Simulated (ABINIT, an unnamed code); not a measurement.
# MgF2 (Sellaite): G0W0 on several meshes in ABINIT

Aim: the GW shift of MgF2 (Sellaite) against the k mesh.

Main program and level: ABINIT 10.8.3; PBEsol and many-body steps on it, plane waves.

Most raw output is cut from this account.

## (1) The structure

Symmetry: P4_2/mnm, No. 136, tetragonal system. The conventional cell has a = 4.625 Å, b = 4.625 Å, c = 3.052 Å, α = 90.00°, β = 90.00°, γ = 90.00°. Mg has 6 F at 1.98 to 2.00 Å nearest. Nearest to F lie 3 Mg at 1.98 to 2.00 Å. Farther neighbours and most contacts between anions are not listed.

The cell and positions come from the Crystallography Open Database and are kept as given unless a step says otherwise.

## (2) Empty states on the mesh, 2×2×4 mesh, 138 bands

This step: ABINIT 10.8.3; DFT, PBEsol, plane waves, norm-conserving pseudopotentials.

The sums over transitions need many empty states on a uniform mesh; this step solves for them.

File run.abi:

```
acell 3*1.0 Angstrom
rprim 
  4.625000000000 0.000000000000 0.000000000000
  0.000000000000 4.625000000000 0.000000000000
  0.000000000000 0.000000000000 3.052000000000
ntypat 2
znucl 12 9
natom 6
typat 1 1 2 2 2 2
xred 
  0.000000000000 0.000000000000 0.000000000000
  0.500000000000 0.500000000000 0.500000000000
  0.303000000000 0.303000000000 0.000000000000
  0.197000000000 0.803000000000 0.500000000000
  0.697000000000 0.697000000000 0.000000000000
  0.803000000000 0.197000000000 0.500000000000
pp_dirpath "pseudos"
pseudos "Mg.upf, F.upf"
ecut 38
ngkpt 2 2 4
nshiftk 1
shiftk 0 0 0
kptopt 1
chksymbreak 0
irdden 1
istwfk *1
nband 138
prtvol 0
optdriver 6
gwr_task "HDIAGO"
paral_kgb 0
occopt 1
indata_prefix "in"
outdata_prefix "out"
tmpdata_prefix "tmp"
```

Launch:

```console
OMP_NUM_THREADS=1 mpirun -n 4 abinit run.abi > log
```

It took 5.8 min on 4 MPI ranks of Arm Neoverse N1, shared host; peak memory 5.4 GiB.

This step gave:

* gap: 6.970 eV
* k of the valence top: 0, 0, 0
* k of the conduction bottom: 0, 0, 0
* least direct gap: 6.970 eV
* k points computed: 9
* lowest point of the top converged band, above the valence top: 76.0978 eV

On this mesh the gap is 6.970 eV.

The density comes from a self-consistent run that is not shown.

## (3) Screening, 2×2×4 mesh, 67 bands, screening to 114.3 eV

The RPA dielectric matrix is built and inverted for each q.

This step: RPA screening on PBEsol, plane waves, norm-conserving pseudopotentials.

Changes to run.abi since step 2:

```diff
@@ -24,10 +24,11 @@
 chksymbreak 0
-irdden 1
 istwfk *1
-nband 138
-prtvol 0
-optdriver 6
-gwr_task "HDIAGO"
-paral_kgb 0
 occopt 1
+irdwfk 1
+optdriver 3
+nband 67
+ecuteps 4.2
+inclvkb 2
+awtr 1
+symchi 1
 indata_prefix "in"
```

Elapsed: 37 s, on 4 MPI ranks; peak memory 1.1 GiB.

This step gave:

| Item | Value |
| --- | --- |
| ε∞ with local fields, on this mesh, along the program's q direction | 1.949 |
| the same without local fields | 2.027 |
| plasma frequency | 31.84 eV |
| plane waves in the screening matrix | 181 |

Local fields lower ε∞ by 4 %. On a Γ-centred mesh this coarse the value itself is usually too large, while a short band sum pulls it down.

## (4) 2×2×4

The self-energy is evaluated for the states that the input lists, and the levels follow from it, in one-shot runs by the linearised quasiparticle equation.

This step: G0W0 on PBEsol, plane waves, norm-conserving pseudopotentials.

Changes to run.abi since step 3:

```diff
@@ -27,8 +27,15 @@
 irdwfk 1
-optdriver 3
+optdriver 4
 nband 67
+gwcalctyp 0
+ecutsigx 38
+symsigma 1
+nkptgw 1
+kptgw 
+  0.0000000000 0.0000000000 0.0000000000
+bdgw 
+  22 27
 ecuteps 4.2
-inclvkb 2
-awtr 1
-symchi 1
+irdscr 1
+ppmodel 1
 indata_prefix "in"
```

Elapsed: 6.7 s, on 4 MPI ranks; peak memory 0.81 GiB; 27 s of CPU time.

This step gave:

* G0W0 gap on the points computed: 11.37 eV
* starting gap on the mesh: 6.970 eV
* k of the valence top: 0, 0, 0
* k of the conduction bottom: 0, 0, 0
* Z at the valence top: 0.833
* Z at the conduction bottom: 0.9
* least direct G0W0 gap on the computed points: 11.37 eV

The gap on the mesh goes from 6.97 eV to 11.37 eV, a correction of +4.40 eV.

## (5) Empty states on the mesh, 2×2×2 mesh, 73 bands

This step: DFT, PBEsol, plane waves, norm-conserving pseudopotentials.

Changes to run.abi since step 4:

```diff
@@ -19,3 +19,3 @@
 ecut 38
-ngkpt 2 2 4
+ngkpt 2 2 2
 nshiftk 1
@@ -24,18 +24,10 @@
 chksymbreak 0
+iscf -2
+irdden 1
 istwfk *1
-occopt 1
-irdwfk 1
-optdriver 4
-nband 67
-gwcalctyp 0
-ecutsigx 38
-symsigma 1
-nkptgw 1
-kptgw 
-  0.0000000000 0.0000000000 0.0000000000
-bdgw 
-  22 27
-ecuteps 4.2
-irdscr 1
-ppmodel 1
+nband 73
+nbdbuf 6
+tolwfr 1e-09
+nstep 60
+prtvol 0
 indata_prefix "in"
```

Wall time 24 s (4 MPI ranks); peak memory 0.3 GiB.

This step gave:

```
gap                                                           : 6.970 eV
k of the valence top                                          : 0, 0, 0
k of the conduction bottom                                    : 0, 0, 0
least direct gap                                              : 6.970 eV
k points computed                                             : 6
lowest point of the top converged band, above the valence top : 41.62 eV
```

On this mesh the gap is 6.970 eV.

## (6) Screening, 2×2×2 mesh, 67 bands, screening to 114.3 eV

This step: RPA screening on PBEsol, plane waves, norm-conserving pseudopotentials.

Changes to run.abi since step 5:

```diff
@@ -24,10 +24,11 @@
 chksymbreak 0
-iscf -2
-irdden 1
 istwfk *1
-nband 73
-nbdbuf 6
-tolwfr 1e-09
-nstep 60
-prtvol 0
+occopt 1
+irdwfk 1
+optdriver 3
+nband 67
+ecuteps 4.2
+inclvkb 2
+awtr 1
+symchi 1
 indata_prefix "in"
```

Elapsed: 18 s, on 4 MPI ranks; peak memory 0.79 GiB.

This step gave:

```yaml
eps_infinity_with_local_fields_on_this_mesh_along_the_program_s_q_direction: 2.050
the_same_without_local_fields: 2.133
plasma_frequency: 31.84 eV
plane_waves_in_the_screening_matrix: 181
```

## (7) 2×2×2

This step: G0W0 on PBEsol, plane waves, norm-conserving pseudopotentials.

Changes to run.abi since step 6:

```diff
@@ -27,8 +27,15 @@
 irdwfk 1
-optdriver 3
+optdriver 4
 nband 67
+gwcalctyp 0
+ecutsigx 38
+symsigma 1
+nkptgw 1
+kptgw 
+  0.0000000000 0.0000000000 0.0000000000
+bdgw 
+  22 27
 ecuteps 4.2
-inclvkb 2
-awtr 1
-symchi 1
+irdscr 1
+ppmodel 1
 indata_prefix "in"
```

It took 5.4 s on 4 MPI ranks; peak memory 0.66 GiB.

Numbers from this step:

* G0W0 gap on the points computed: 11.16 eV
* starting gap on the mesh: 6.970 eV
* k of the valence top: 0, 0, 0
* k of the conduction bottom: 0, 0, 0
* Z at the valence top: 0.834
* Z at the conduction bottom: 0.901
* least direct G0W0 gap on the computed points: 11.16 eV

Against G0W0 in ABINIT (2×2×4 mesh, 67 bands, screening to 114.3 eV, Godby-Needs plasmon pole), the gap moves by −0.211 eV.

## (8) Empty states on the mesh, 4×4×4 mesh, 73 bands

This step: DFT, PBEsol, plane waves, norm-conserving pseudopotentials.

Changes to run.abi since step 7:

```diff
@@ -19,3 +19,3 @@
 ecut 38
-ngkpt 2 2 2
+ngkpt 4 4 4
 nshiftk 1
@@ -24,18 +24,10 @@
 chksymbreak 0
+iscf -2
+irdden 1
 istwfk *1
-occopt 1
-irdwfk 1
-optdriver 4
-nband 67
-gwcalctyp 0
-ecutsigx 38
-symsigma 1
-nkptgw 1
-kptgw 
-  0.0000000000 0.0000000000 0.0000000000
-bdgw 
-  22 27
-ecuteps 4.2
-irdscr 1
-ppmodel 1
+nband 73
+nbdbuf 6
+tolwfr 1e-09
+nstep 60
+prtvol 0
 indata_prefix "in"
```

Elapsed: 57 s, on 4 MPI ranks; peak memory 0.37 GiB.

Numbers from this step:

* gap: 6.970 eV
* k of the valence top: 0, 0, 0
* k of the conduction bottom: 0, 0, 0
* least direct gap: 6.970 eV
* k points computed: 18
* lowest point of the top converged band, above the valence top: 41.62 eV

On this mesh the gap is 6.970 eV.

## (9) Screening, 4×4×4 mesh, 67 bands, screening to 114.3 eV

This step: RPA screening on PBEsol, plane waves, norm-conserving pseudopotentials.

Changes to run.abi since step 8:

```diff
@@ -24,10 +24,11 @@
 chksymbreak 0
-iscf -2
-irdden 1
 istwfk *1
-nband 73
-nbdbuf 6
-tolwfr 1e-09
-nstep 60
-prtvol 0
+occopt 1
+irdwfk 1
+optdriver 3
+nband 67
+ecuteps 4.2
+inclvkb 2
+awtr 1
+symchi 1
 indata_prefix "in"
```

It took 2.9 min on 4 MPI ranks; peak memory 1.8 GiB.

This step gave:

| Property | Result |
| --- | --- |
| ε∞ with local fields, on this mesh, along the program's q direction | 1.952 |
| the same without local fields | 2.030 |
| plasma frequency | 31.84 eV |
| plane waves in the screening matrix | 181 |

## (10) 4×4×4

This step: G0W0 on PBEsol, plane waves, norm-conserving pseudopotentials.

Changes to run.abi since step 9:

```diff
@@ -27,8 +27,15 @@
 irdwfk 1
-optdriver 3
+optdriver 4
 nband 67
+gwcalctyp 0
+ecutsigx 38
+symsigma 1
+nkptgw 1
+kptgw 
+  0.0000000000 0.0000000000 0.0000000000
+bdgw 
+  22 27
 ecuteps 4.2
-inclvkb 2
-awtr 1
-symchi 1
+irdscr 1
+ppmodel 1
 indata_prefix "in"
```

It took 11 s on 4 MPI ranks; peak memory 1.2 GiB; 42 s of CPU time.

This step gave:

| Item | Value |
| --- | --- |
| G0W0 gap on the points computed | 11.40 eV |
| starting gap on the mesh | 6.970 eV |
| k of the valence top | 0, 0, 0 |
| k of the conduction bottom | 0, 0, 0 |
| least direct G0W0 gap on the computed points | 11.40 eV |

Against G0W0 in ABINIT (2×2×4 mesh, 67 bands, screening to 114.3 eV, Godby-Needs plasmon pole), the gap moves by +0.029 eV.

## (11) Side by side

Times are wall times on 4 MPI ranks of Arm Neoverse N1, shared host, good to a factor of about two. A run's time includes the screening step that it read.

```csv
run,mesh,bands,screening cutoff (eV),DFT gap (eV),gap on the mesh (eV),direct (eV),ε∞ used,time
2×2×4,2×2×4,67,114.3,6.970,11.370,11.370,1.95,43 s
2×2×2,2×2×2,67,114.3,6.970,11.159,11.159,2.05,24 s
4×4×4,4×4×4,67,114.3,6.970,11.399,11.399,1.95,3.1 min
```

## (12) What came out

```yaml
2x2x4: 11.370 eV
2x2x2: 11.159 eV
4x4x4: 11.399 eV
known_limits: not at the basis limit; coarse k mesh
```

In words: 2×2×2: −0.211 eV against 2×2×4. 4×4×4: +0.029 eV against 2×2×4. Bands and cutoff are finite, so the gap is not at the basis limit. The miss can reach some tenths of an eV and take either sign; the mesh is an error of its own. In the G0W0 runs levels were corrected at 1 k point alone, so a gap called «on the mesh» is the least over those, and an edge elsewhere would be missed. The 2×2×4 mesh is coarse for this cell, which bears on the long-range parts of exchange and screening.

[Paths, hosts, dates, memory and timing lines, banners, echoed tables and standing remarks are left out of the program output.]

[Logs are printed without paths, hosts, clocks, repeated set-up lines and the standing remarks that a program may print on its own settings, such as how far it seeks lower states.]

[Runs of the session that timed out or met a known fault of the program may be left out.]

[Hosts, paths, dates, database ids (printed as entryN), source tags and the programs' standing remarks are cut or masked in the printed files.]

[G0W0 gaps are taken among the corrected bands and points alone; a level outside them can change the order at an edge.]

[Where the unnamed code stands beside ABINIT at settings called matched, ABINIT's density can come from a denser mesh and the files from another edition; pairs whose starting gaps differed by over 0.03 eV were left out, so agreement reads better than it is.]
